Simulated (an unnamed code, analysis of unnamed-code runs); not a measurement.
# Charge state 0 of V_Cl in SrCl2 (Fm-3m)

Wanted: the geometry of V_Cl at charge 0 in SrCl2 (Fm-3m), and the states that it brings. We take a cell of 48 host atoms with 1 Cl taken out.

Main program and level: unnamed code; plane-wave PAW DFT, PBE; relaxation and single points of a defect supercell.

### 1. Starting point

The cell holds 47 atoms: 16 Sr and 31 Cl. Its edges and angles: a = 12.192 Å, b = 12.192 Å, c = 12.192 Å, α = 109.5°, β = 109.5°, γ = 109.5°. It derives from SrCl2 (space group Fm-3m). Nearest the centre at fractional (0.500, 0.500, 0.250): Sr10 at 3.05 Å, Sr7 at 3.05 Å, Sr16 at 3.05 Å, Sr11 at 3.05 Å, Cl37 at 3.52 Å, Cl41 at 3.52 Å, Cl38 at 3.52 Å, Cl43 at 3.52 Å.

The host's dielectric constants go in as inputs: 2.88 for the electrons alone, 8.52 with the ions, computed on the host (DFPT, PBE).

The cell's shortest repeat is 12.2 Å.

The total moment is held at 1 μB.

### 2. Relaxation, PBE

Random displacements of about 0.05 Å break the site symmetry at the start, so that the relaxation can reach a distorted minimum if there is one. Forces are taken at the zone centre alone. The electron count is odd, so at least one spin is unpaired; this run locks the moment at 1 μB.

q0_M1.relax_smeared/input.yaml reads:

```yaml
crystal:
  lattice:
    - [-7.03877267, 7.03877267, 7.03877267]
    - [7.03877267, -7.03877267, 7.03877267]
    - [7.03877267, 7.03877267, -7.03877267]
  atoms:
    - { symbol: Sr, position: [0.0, 0.0, 0.0] }
    - { symbol: Sr, position: [0.0, 0.25, 0.75] }
    - { symbol: Sr, position: [0.0, 0.5, 0.5] }
    - { symbol: Sr, position: [0.0, 0.75, 0.25] }
    - { symbol: Sr, position: [0.25, 0.0, 0.75] }
    - { symbol: Sr, position: [0.25, 0.25, 0.5] }
    - { symbol: Sr, position: [0.25, 0.5, 0.25] }
    - { symbol: Sr, position: [0.25, 0.75, 0.0] }
    - { symbol: Sr, position: [0.5, 0.0, 0.5] }
    - { symbol: Sr, position: [0.5, 0.25, 0.25] }
    - { symbol: Sr, position: [0.5, 0.5, 0.0] }
    - { symbol: Sr, position: [0.5, 0.75, 0.75] }
    - { symbol: Sr, position: [0.75, 0.0, 0.25] }
    - { symbol: Sr, position: [0.75, 0.25, 0.0] }
    - { symbol: Sr, position: [0.75, 0.5, 0.75] }
    - { symbol: Sr, position: [0.75, 0.75, 0.5] }
    - { symbol: Cl, position: [0.0, 0.0, 0.25] }
    - { symbol: Cl, position: [0.0, 0.25, 0.0] }
    - { symbol: Cl, position: [0.0, 0.5, 0.75] }
    - { symbol: Cl, position: [0.0, 0.75, 0.5] }
    - { symbol: Cl, position: [0.25, 0.0, 0.0] }
    - { symbol: Cl, position: [0.25, 0.25, 0.75] }
    - { symbol: Cl, position: [0.25, 0.5, 0.5] }
    - { symbol: Cl, position: [0.25, 0.75, 0.25] }
    - { symbol: Cl, position: [0.5, 0.0, 0.75] }
    - { symbol: Cl, position: [0.5, 0.25, 0.5] }
    - { symbol: Cl, position: [0.5, 0.5, 0.25] }
    - { symbol: Cl, position: [0.5, 0.75, 0.0] }
    - { symbol: Cl, position: [0.75, 0.0, 0.5] }
    - { symbol: Cl, position: [0.75, 0.25, 0.25] }
    - { symbol: Cl, position: [0.75, 0.5, 0.0] }
    - { symbol: Cl, position: [0.75, 0.75, 0.75] }
    - { symbol: Cl, position: [0.0, 0.0, 0.75] }
    - { symbol: Cl, position: [0.0, 0.25, 0.5] }
    - { symbol: Cl, position: [0.0, 0.5, 0.25] }
    - { symbol: Cl, position: [0.0, 0.75, 0.0] }
    - { symbol: Cl, position: [0.25, 0.0, 0.5] }
    - { symbol: Cl, position: [0.25, 0.25, 0.25] }
    - { symbol: Cl, position: [0.25, 0.5, 0.0] }
    - { symbol: Cl, position: [0.25, 0.75, 0.75] }
    - { symbol: Cl, position: [0.5, 0.0, 0.25] }
    - { symbol: Cl, position: [0.5, 0.25, 0.0] }
    - { symbol: Cl, position: [0.5, 0.5, 0.75] }
    - { symbol: Cl, position: [0.5, 0.75, 0.5] }
    - { symbol: Cl, position: [0.75, 0.0, 0.0] }
    - { symbol: Cl, position: [0.75, 0.25, 0.75] }
    - { symbol: Cl, position: [0.75, 0.5, 0.5] }
    - { symbol: Cl, position: [0.75, 0.75, 0.25] }
  supercell: [1, 1, 1]
  defects: [{ vacancy: 26 }]
basis:
  ecutwfc: 420
  xc_grid: 2
hamiltonian:
  xc: pbe
kpoints:
  mp_grid: { grid: [1, 1, 1] }
magnetization:
  spin_polarized: true
  initial_magnetization: 1
  spin_locking: { lock_magnetization: hard }
scf:
  occupations: { method: fermi_dirac, width: 0.01 }
  max_iter: 60
output:
  forces: true
  charged_corrections: { epsilon: 2.88, static_epsilon: 8.52 }
relax:
  f_tol: 0.01
  max_steps: 80
  random_displacement: { amplitude: 0.05, seed: 8 }
checkpoint:
  write: "../q0_M1.relax_smeared.run"
  compress: false
  write_wavefunctions: true
  write_every: 100000
```

On the command line:

```console
$ dft run input.yaml --threads 4 --pin off --max-ram 7536MiB --backend cpu --events-out ev --progress --plain --runs-dir out
```

Numbers of over 12 decimals in the logs are rounded to 6 here.

The log of the run:

```text
[... repeated set-up lines and file paths are left out, and long positions are rounded to six places ...]
Engine: dft, x86_64-unknown-linux-gnu
Pseudopotentials: kind: paw
Pseudopotential: Sr, paw, valence charge 10, recommended cutoff 420 eV (normal), Sr.paw
Pseudopotential: Cl, paw, valence charge 7, recommended cutoff 420 eV (normal), Cl.paw
Functional definition: PBE
  parameter kappa = 0.804
  parameter beta = 0.066725
  exchange = pbe_x(kappa = kappa, mu = beta*pi^2/3)
  correlation = pbe_c(beta = beta)
Crystal: 47 atoms, lattice volume = 1394.925 Å³
Basis set: ecut = 420 eV, 27211 PW (Γ), exchange–correlation on 180×180×180 points (8 copies of the dense FFT grid, shifted against one another)
Bands: 236, of which v1, the nominal top of the filled ones, is band 189 counted from 1 (188 counted from 0)
Symmetry: 1 space group operations
k-points: 1
Non-local potential: Sr, projectors of the file, l = 0: 3, l = 1: 2, l = 2: 2
Non-local potential: Cl, projectors of the file, l = 0: 2, l = 1: 2, l = 2: 2
PAW form: soft (Blöchl's): semilocal exchange-correlation on the pseudo side does not see the compensation charge
PAW one-centre angular grid: Sr, 110 points (default); XC on 64 Gauss nodes
PAW one-centre angular grid: Cl, 110 points (default); XC on 64 Gauss nodes
Initial density: superposition of atomic densities (chi_scale 0.1, normalization cell, long waves kept (reshape's long-wave potential 0.17 eV rms))
Starting moments: Σ|m| = 1 μB on 47 of 47 sites
Initial wavefunctions: pseudopotential atomic-orbital guess
Functional: x = pbe(κ = 0.804, μ = 0.219515), c = pbe(β = 0.066725)
SCF iter   1: F=—  HF=-90304.641149 eV  |F-HF|=—  |Δ(HF+E_count)|=         —  Δρ=2.04e-2 (↑2.04e-2 ↓2.04e-2)  dr2=4.40e1  dr2_m=2.84e-2  M=1.000 μB ∫|m|=1.018 μB  β_m=0.30  ethr=3.10e-3  ⟨swp⟩=12.0  Hψ=3010  notcnv=0  defer=32
preconditioner: auto → Resta (q_TF=auto, 2.194 Å⁻¹)  ε∞=5.7  [insulator: Δε(μ)=1.230 eV  Ē_g=6.271 eV  σ=0.010 eV  W_gap=1.00  n_scr=248 (ndim 8)  ℏωp=13.6 eV  f_vac=0.016  D(μ)=0.00/eV (n_scr^D=0)  ε∞_Penn≈5.7]
spin=Collinear: Resta preconditioning applied to the charge; magnetization (m = ρ↑ − ρ↓) channel mixes plain (no charge-response kernel on spin).
SCF iter   2: F=—  HF=-90295.639945 eV  |F-HF|=—  |Δ(HF+E_count)|=    9.00e0  Δρ=1.32e-2 (↑1.31e-2 ↓1.32e-2)  dr2=2.05e1  dr2_m=1.67e-2  M=1.000 μB ∫|m|=1.019 μB  β_m=0.59  ethr=3.10e-3  ⟨swp⟩=3.0  Hψ=756  notcnv=0  defer=82
SCF iter   3: F=—  HF=-90287.652258 eV  |F-HF|=—  |Δ(HF+E_count)|=    7.99e0  Δρ=3.40e-3 (↑3.36e-3 ↓3.40e-3)  dr2=1.46e0  dr2_m=2.76e-4  M=1.000 μB ∫|m|=1.021 μB  β_m=0.79  ethr=3.10e-3  ⟨swp⟩=6.0  Hψ=1094  notcnv=0  defer=81
SCF iter   4: F=—  HF=-90287.468936 eV  |F-HF|=—  |Δ(HF+E_count)|=   1.83e-1  Δρ=1.31e-3 (↑1.31e-3 ↓1.31e-3)  dr2=1.51e-1  dr2_m=5.18e-5  M=1.000 μB ∫|m|=1.022 μB  β_m=0.89  ethr=3.87e-4  ⟨swp⟩=3.5  Hψ=832  notcnv=0  defer=86
SCF iter   5: F=—  HF=-90287.533131 eV  |F-HF|=—  |Δ(HF+E_count)|=   6.42e-2  Δρ=3.36e-4 (↑3.36e-4 ↓3.30e-4)  dr2=1.28e-2  dr2_m=2.84e-6  M=1.000 μB ∫|m|=1.019 μB  β_m=0.95  ethr=3.99e-5  ⟨swp⟩=4.5  Hψ=604  notcnv=0  defer=86
SCF iter   6: F=—  HF=-90287.559044 eV  |F-HF|=—  |Δ(HF+E_count)|=   2.59e-2  Δρ=7.75e-5 (↑7.67e-5 ↓7.75e-5)  dr2=5.69e-4  dr2_m=1.21e-6  M=1.000 μB ∫|m|=1.019 μB  β_m=0.97  ethr=3.40e-6  ⟨swp⟩=4.0  Hψ=653  notcnv=0  defer=86
SCF iter   7: F=—  HF=-90287.563364 eV  |F-HF|=—  |Δ(HF+E_count)|=   4.32e-3  Δρ=2.34e-5 (↑2.34e-5 ↓2.24e-5)  dr2=3.60e-5  dr2_m=8.33e-8  M=1.000 μB ∫|m|=1.019 μB  β_m=0.98  ethr=1.51e-7  ⟨swp⟩=3.0  Hψ=797  notcnv=0  defer=86
SCF iter   8: F=—  HF=-90287.563463 eV  |F-HF|=—  |Δ(HF+E_count)|=   9.94e-5  Δρ=6.46e-6 (↑6.46e-6 ↓5.90e-6)  dr2=3.26e-6  dr2_m=7.62e-9  M=1.000 μB ∫|m|=1.019 μB  β_m=0.99  ethr=9.54e-9  ⟨swp⟩=2.5  Hψ=679  notcnv=0  defer=86
SCF iter   9: F=-90287.563471 eV  HF=-90287.563471 eV  |F-HF|=5.78e-8  |Δ(HF+E_count)|=   8.46e-6  Δρ=1.46e-6 (↑1.46e-6 ↓1.36e-6)  dr2=2.20e-7  dr2_m=1.09e-9  M=1.000 μB ∫|m|=1.019 μB  ethr=6.63e-10  ⟨swp⟩=4.5  Hψ=1408  notcnv=0
SCF 1 converged in 9 iterations: F = -90287.563471 eV  dr2 = 2.20e-7
  greatest PAW one-centre occupation: 0.987 electrons in one spin orbital (limit 2), on the Sr atom at site 6 (counted from 0), in its partial waves of l = 0
relax step   1: F+E_penalty+E_count = -90287.56347146 eV  Δ(F+E_penalty+E_count) = +0.000e0 eV  max|allowed force component| = 2.547e-1 eV/Å  Δτ_max = 0.0000 Å  (9 SCF iters, dr2 threshold 2.50e-6 eV, accepted)
[... the SCF cycles and remarks between the steps are left out from here to the last step ...]
relax step   2: F+E_penalty+E_count = -90287.74143731 eV  Δ(F+E_penalty+E_count) = -1.780e-1 eV  max|allowed force component| = 1.140e-1 eV/Å  Δτ_max = 0.1085 Å  (6 SCF iters, dr2 threshold 4.05e-6 eV, accepted)
relax step   3: F+E_penalty+E_count = -90287.77127963 eV  Δ(F+E_penalty+E_count) = -2.984e-2 eV  max|allowed force component| = 8.996e-3 eV/Å  Δτ_max = 0.0354 Å  (6 SCF iters, dr2 threshold 8.12e-7 eV, accepted)
iter 1 solved again at ethr=4.08e-11 eV; its pass at ethr=3.10e-3 eV (dr2=1.54e-7 eV) is discarded
SCF iter   1: F=—  HF=-90287.771279 eV  |F-HF|=—  |Δ(HF+E_count)|=         —  Δρ=1.31e-6 (↑1.31e-6 ↓1.31e-6)  dr2=1.54e-7  dr2_m=2.34e-10  M=1.000 μB ∫|m|=1.021 μB  β_m=0.30  ethr=4.08e-11  ⟨swp⟩=1.0  Hψ=1314  notcnv=0  defer=86
SCF iter   2: F=-90287.771280 eV  HF=-90287.771280 eV  |F-HF|=1.25e-7  |Δ(HF+E_count)|=   6.23e-8  Δρ=9.37e-7 (↑9.37e-7 ↓9.22e-7)  dr2=8.42e-8  dr2_m=1.31e-10  M=1.000 μB ∫|m|=1.021 μB  ethr=2.65e-11  ⟨swp⟩=2.0  Hψ=1208  notcnv=0
SCF 4 converged in 2 iterations: F = -90287.771280 eV  dr2 = 8.42e-8
relax step   4: F+E_penalty+E_count = -90287.77127966 eV  Δ(F+E_penalty+E_count) = -2.621e-8 eV  max|allowed force component| = 8.992e-3 eV/Å  Δτ_max = 0.0000 Å  (2 SCF iters, accepted)
NSCF: frozen V_eff on 1 k-points
the band table was solved once a step of the walk had ended and its energy, with any forces and stress, was formed, with the checks that follow a solve (2357 applications of the Hamiltonian). They found nothing against the state; [...]
SCF converged after 2 iterations
Magnetization: 1.0000 μB (189.0000 up, 188.0000 down)
Absolute magnetization: 1.0203 μB (∫|ρ↑−ρ↓|, with the PAW one-centre terms)
Spin contamination: 0.0005 ħ² per cell (⟨S²⟩ above its minimum at these occupations)
Per-site moments (μB) at R_I (Å): [(0.00132738, 1.250541), (0.00132764, 1.252868), (0.00134335, 1.252154), [... 44 left out ...]
Free energy (F): -90287.771280 eV
Harris-Foulkes:  -90287.771280 eV  (|F-HF|=1.25e-7)
Internal energy: -90287.771280 eV  (E = F + TS)
E sigma→0 (E₀):  -90287.771280 eV
Fermi energy:    7.129114 (↑ 7.506334, ↓ 5.063384) eV
--- Per-component energies (eV) ---
  E_band       = -2483.182927
  E_kinetic    = 8920.217425
  E_local      = -19341.521252  (includes V_loc(G=0)·N_el)
  E_nonlocal   = 4111.134248
  E_hartree    = 5389.309023
  E_xc         = -6110.757856
  E_vxc        = -6396.395781  (∫ρ·V_xc dr)
  E_paw        = -63553.829796  (= ΣΔE_a)
  E_vpaw       = -555.238582  (= ΣTr[D̂ρ^β])
  E_aug_tail   = 0.002773  (compensation charges beyond the density's cutoff)
  E_ewald      = -19702.325845
  E_smearing   = -0.000000  (= −TS)
  E_closure    = -0.000000  (closes the sum)
  Σ components = -90287.771280   (vs F -90287.771280, Δ=0.00e0)
--- Forces (eV/Å), atoms counted from 1 ---
  atom   1  Sr    -0.00548412     0.00103698    -0.00899141
  atom   2  Sr    -0.00507026    -0.00271159    -0.00293183
  [... 4 atoms left out ...]
  atom   7  Sr    -0.00026870     0.00265964    -0.00056033
  [... 2 atoms left out ...]
  atom  10  Sr    -0.00022656    -0.00324159     0.00468270
  atom  11  Sr     0.00425440     0.00488957    -0.00396528
  [... 4 atoms left out ...]
  atom  16  Sr    -0.00518293     0.00052511     0.00264969
  [... 20 atoms left out ...]
  atom  37  Cl     0.00120283    -0.00521411     0.00421909
  atom  38  Cl    -0.00057102     0.00608790    -0.00330151
  [... 2 atoms left out ...]
  atom  41  Cl     0.00124165     0.00090121    -0.00885434
  [... 1 atom left out ...]
  atom  43  Cl    -0.00624015    -0.00186334    -0.00079146
  [... 2 atoms left out ...]
  atom  46  Cl    -0.00040258     0.00118294     0.00049724
  atom  47  Cl     0.00297601     0.00260300     0.00311332
  max |Σ_I F_I| component: 4.20e-5 eV/Å
--- Band table (eV) ---
  k-point 0 ↑: bands = ["-30.2222", "-30.2209", "-30.2204", "-30.2204", [... 228 left out ...] "9.8968", "10.1943", "10.1953", "10.1961"]
  k-point 0 ↓: bands = ["-30.2213", "-30.2200", "-30.2195", "-30.2195", [... 228 left out ...] "9.9217", "10.2666", "10.2719", "10.2720"]
--- Relaxed structure (4 steps of the walk, 4 accepted, 0 SCFs on fresh bases) ---
  F+E_penalty+E_count = -90287.77127966 eV   max|allowed force component| = 8.992e-3 eV/Å
  atoms:
    - { symbol: Sr, position: [0.001190, 0.000841, 0.000513] }
    - { symbol: Sr, position: [0.000912, 0.250178, 0.750927] }
    [... 4 atoms left out ...]
    - { symbol: Sr, position: [0.249165, 0.499821, 0.250008] }
    [... 2 atoms left out ...]
    - { symbol: Sr, position: [0.500050, 0.248258, 0.250014] }
    - { symbol: Sr, position: [0.499793, 0.499675, -0.002105] }
    [... 4 atoms left out ...]
    - { symbol: Sr, position: [0.750984, 0.750955, 0.501294] }
    [... 20 atoms left out ...]
    - { symbol: Cl, position: [0.255475, 0.254655, 0.250148] }
    - { symbol: Cl, position: [0.255519, 0.499933, 0.004939] }
    [... 2 atoms left out ...]
    - { symbol: Cl, position: [0.500635, 0.256232, 0.005890] }
    [... 1 atom left out ...]
    - { symbol: Cl, position: [0.500186, 0.744986, 0.495320] }
    [... 2 atoms left out ...]
    - { symbol: Cl, position: [0.744424, 0.499558, 0.493938] }
    - { symbol: Cl, position: [0.743739, 0.743268, 0.249365] }
```

Elapsed: 25 s, on 4 threads of Intel Xeon 6975P-C (Granite Rapids), shared host; peak memory 2.4 GiB; 96 s of CPU time.

Step by step:

| step | energy less that of the first step (eV) | largest force component (eV/Å) |
| --- | --- | --- |
| 1 | 0.0000 | 0.2547 |
| 2 | -0.1780 | 0.1140 |
| 3 | -0.2078 | 0.0090 |
| 4 | -0.2078 | 0.0090 |

The atoms that moved most (Å, from the sites as typed, ahead of the random displacement, the mean shift of all atoms taken out):

| atom | dx | dy | dz | length |
| --- | --- | --- | --- | --- |
| Cl47 | -0.005 | -0.003 | -0.085 | 0.085 |
| Cl41 | 0.084 | 0.000 | 0.009 | 0.084 |
| Cl46 | -0.004 | -0.080 | 0.002 | 0.080 |
| Cl38 | -0.002 | 0.073 | 0.005 | 0.073 |
| Cl37 | -0.002 | 0.005 | 0.072 | 0.072 |
| Cl43 | -0.067 | 0.002 | 0.001 | 0.067 |
| Cl34 | 0.018 | -0.015 | -0.015 | 0.027 |
| Cl42 | -0.014 | -0.020 | 0.013 | 0.027 |

The largest force component ends at 0.0090 eV/Å, within the tolerance of 0.01 eV/Å. The energy fell by 0.21 eV, counted from the randomly displaced start.

Neighbours of the ideal centre at the end:

| atom | distance (Å) |
| --- | --- |
| Sr7 | 3.057 |
| Sr16 | 3.061 |
| Sr10 | 3.069 |
| Sr11 | 3.071 |
| Cl47 | 3.432 |
| Cl41 | 3.439 |
| Cl46 | 3.441 |
| Cl38 | 3.445 |
| Cl37 | 3.449 |
| Cl43 | 3.450 |

(Continued in part 2 of 2.)

[Logs are printed without paths, hosts, clocks, repeated set-up lines and the standing remarks that a program may print on its own settings, such as how far it seeks lower states.]

[Hosts, paths, dates, database ids (printed as entryN), source tags and the programs' standing remarks are cut or masked in the printed files.]

[A defect's name tells the site on which it was built; relaxed atoms can leave that site.]

[For some hosts the program warned that the k-mesh of the response run may be too coarse for force constants and the static dielectric constant; such warnings are not shown here.]
